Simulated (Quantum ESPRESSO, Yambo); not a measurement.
# SnS2 (P-3m1): Bethe-Salpeter spectra with Yambo, part 3 of 3

Aim: the absorption spectrum of SnS2 (P-3m1) with electron-hole interaction, and what each part of the kernel does.

Quantum ESPRESSO 7.5 and Yambo 5.3.0; PBE and many-body steps on it, plane waves. Known limits of the many-body steps: not at the basis limit; no spin-orbit coupling; bindings not settled in the k mesh.

So far. Step 10 (Finite momentum (q 3)): The lowest state lies at 2.370 eV.

## (12) Window without empty bands

Level of this step: Bethe-Salpeter equation on PBE with a scissors shift, plane waves, norm-conserving pseudopotentials (Yambo).

bse10.in

```
optics
bss
bse
em1s
dipoles
rim_cut
RandQpts= 1000000
RandGvec= 1 RL
Chimod= "HARTREE"
BSKmod= "SEX"
BSEmod= "resonant"
BSSmod= "d"
BSENGexx= 30 Ry
BSENGBlk= 6 Ry
% BSEQptR
 1 | 1 |
%
% BSEBands
 16 | 17 |
%
% BEnRange
 0 | 6 | eV
%
% BDmRange
 0.1 | 0.1 | eV
%
BEnSteps= 121
% BLongDir
 1 | 0 | 0 |
%
% BndsRnXs
 1 | 63 |
%
NGsBlkXs= 6 Ry
% LongDrXs
 1 | 1 | 1 |
%
% KfnQP_E
 0.926 | 1.0 | 1.0 |
%
WRbsWF
```

The run is started by

```sh
$ OMP_NUM_THREADS=1 mpirun -n 4 yambo -F bse10.in -J bse10,bse3_W -C bse10 > bse10.log
```

The program printed:

```text
 Yambo, version 5.3.0

 [02] CORE Variables Setup
 =========================

  [... cell, symmetries and grids as in the set-up ...]

  [02.05] Energies & Occupations
  ==============================

  [X] === General ===
  [X] Electronic Temperature                        :  0.000000  0.000000 [eV K]
  [X] Bosonic    Temperature                        :  0.000000  0.000000 [eV K]
  [X] Finite Temperature mode                       : no
  [X] El. density                                   :  0.50124E+24 [cm-3]
  [X] Fermi Level                                   :  7.443394 [eV]

  [X] === Gaps and Widths ===
  [X] Conduction Band Min                           :  1.444298 [eV]
  [X] Valence Band Max                              :  0.000000 [eV]
  [X] Filled Bands                                  :  17
  [X] Empty Bands                                   :   18  117
  [X] Direct Gap                                    :  1.885129 [eV]
  [X] Direct Gap localized at k                     :  11
  [X] Indirect Gap                                  :  1.444298 [eV]
  [X] Indirect Gap between kpts                     :   1  11
  [X] Last valence band width                       :  1.427714 [eV]
  [X] 1st conduction band width                     :  1.684421 [eV]

 [03] Transferred momenta grid and indexing
 ==========================================

 IBZ Q-points                                      :  24
 BZ  Q-points                                      :  144

 K/Q-points units:
 rlu = crystal or reduced units; cc = cartesian coordinates; iku = interal k-units

 Q [ 1]         [rlu]:  0.000000  0.000000  0.000000
 Q [ 2]         [rlu]:  0.000000  0.000000  0.250000
 Q [ 3]         [rlu]:  0.000000  0.000000 -0.500000
[...]
[K+QP] Finite Temperature mode                    : no
  [K+QP] El. density                                :  0.50124E+24 [cm-3]
  [K+QP] Fermi Level                                :  0.000000 [eV]

  [K+QP] === Gaps and Widths ===
  [K+QP] Conduction Band Min                        :  1.444298 [eV]
  [K+QP] Valence Band Max                           :  0.000000 [eV]
  [K+QP] Filled Bands                               :  17
  [K+QP] Empty Bands                                :   18  117
  [K+QP] Direct Gap                                 :  1.885129 [eV]
  [K+QP] Direct Gap localized at k                  :  11
  [K+QP] Indirect Gap                               :  1.444298 [eV]
  [K+QP] Indirect Gap between kpts                  :   1  11
  [K+QP] Last valence band width                    :  1.427714 [eV]
  [K+QP] 1st conduction band width                  :  1.684421 [eV]

  [coarse-grid] Minimum Bare Gap        [ev]:  1.444298
  [coarse-grid] Minimum Gap Correction  [ev]:  0.000000

  Eqp @ K [ 1]
  -128.9401  -84.7195  -84.7195  -84.7109  -20.9529  -20.9529  -20.9114  -20.8849
  -20.88487 -13.74348 -11.72440  -5.69536  -0.56660  -0.56660  -0.31708  -0.31708
   0.000000  1.920358  3.728544  5.478681  5.478681  8.869700  9.533683  9.533684
[...]
Eqp @ K [ 2]
[...]
Eqp @ K [ 3]
[...]
Eqp @ K [ 8]
[...]
Eqp @ K [ 9]
[...]
[... 53 further rows ...]
   11.23054  12.15425  13.65072  14.31083  15.32845  15.83470  16.38223  16.99661
   17.93608  18.65697  19.94041  20.22565  21.25610  21.91972  22.56117  23.08224

 [06] Dipoles
 ============

  [06.01] Setup: observables and procedures
  =========================================

  [RD./bse3_W//ndb.dipoles]-------------------------------------------------------
   Brillouin Zone Q/K grids (IBZ/BZ)                :   24  144   24  144
   RL vectors                                       :   7307 [WF]
   Electronic Temperature                           :  0.000000 [K]

[ERROR] STOP signal received while in[08.01.01] Transition pre-analysis @q1
[ERROR] The whole BSE has zero dimension !
```

The run stopped with an error.

The program's words: [ERROR] STOP signal received while in[08.01.01] Transition pre-analysis @q1 [ERROR] The whole BSE has zero dimension !

The fault put into this input: window without empty bands.

## (13) The runs together

```
                                   run   mesh  transitions  broadening (eV)  direct gap (eV)  lowest state (eV)  binding (eV)  mesh cell's term (eV)  tallest peak (eV)  height
                              excitons  6×6×4         2880              0.1            2.811              2.483         0.328                  0.244               4.35    33.7
            triplet (no exchange term)  6×6×4         2880              0.1            2.811              2.441         0.370                  0.244                  -       -
                         field along z  6×6×4         2880              0.1            2.811                  -             -                      -               2.90    8.13
                   beyond Tamm-Dancoff  6×6×4         2160              0.1            2.811              2.484         0.328                  0.244               4.30    31.6
                 finite momentum (q 2)  6×6×4         2880              0.1                -              2.372             -                      -               3.40    6.72
                 finite momentum (q 3)  6×6×4         2880              0.1                -              2.370             -                      -               4.05    2.81
RPA with local fields (no direct term)  6×6×4         2880              0.1            2.811                  -             -                      -               4.85    15.4
```

## (14) Outcome

```
excitons                               : lowest state 2.483 eV (not settled in the k mesh)
triplet (no exchange term)             : lowest state 2.441 eV (not settled in the k mesh)
field along z                          : tallest peak 2.9 eV
beyond Tamm-Dancoff                    : lowest state 2.484 eV (not settled in the k mesh)
finite momentum (q 2)                  : lowest state 2.372 eV (not settled in the k mesh)
finite momentum (q 3)                  : lowest state 2.370 eV (not settled in the k mesh)
RPA with local fields (no direct term) : tallest peak 4.8 eV
```

On the 6×6×4 mesh the lowest exciton lies at 2.483 eV, 0.328 eV below the direct gap; one cell of the mesh carries a screened Coulomb term of 0.24 eV by a cubic estimate, rough for this lattice, so this binding is not shown settled. That state is dark or weak; the first strong one lies at 2.617 eV. Bindings below are those of the lowest state. Triplet (no exchange term), against «excitons (6×6×4)»: the lowest state moves by −0.041 eV (keys changed: BSENGexx, BEnSteps and BEnRange). Triplets are dark. Field along z, against «excitons (6×6×4)»: the tallest peak goes from 4.35 eV to 2.90 eV (keys changed: BSSmod, BLongDir and BSHayTrs). Beyond Tamm-Dancoff, against «excitons (6×6×4)»: the lowest state stays within 0.01 eV (keys changed: BSEBands, BSEmod, BEnSteps, BEnRange and the band window). Finite momentum (q 2), against «excitons (6×6×4)»: the lowest state moves by −0.111 eV (keys changed: BSEQptR, BEnSteps and BEnRange). Finite momentum (q 3), against «excitons (6×6×4)»: the lowest state moves by −0.112 eV (keys changed: BSEQptR, BEnSteps and BEnRange). RPA with local fields (no direct term), against «excitons (6×6×4)»: the tallest peak goes from 4.35 eV to 4.85 eV (keys changed: BSKmod, BSSmod and BSHayTrs). Lines within a few meV of each other can be one level split by numerical noise, or distinct levels. Screening is static and electronic alone, and only transitions inside the band window count. The many-body steps are scalar-relativistic: spin-orbit coupling is not in them.

[Paths, hosts, dates, memory and timing lines, banners, echoed tables and standing remarks are left out of the program output.]

[Logs are printed without paths, hosts, clocks, repeated set-up lines and the standing remarks that a program may print on its own settings, such as how far it seeks lower states.]

[Runs of the session that timed out or met a known fault of the program may be left out.]

[Hosts, paths, dates, database ids (printed as entryN), source tags and the programs' standing remarks are cut or masked in the printed files.]
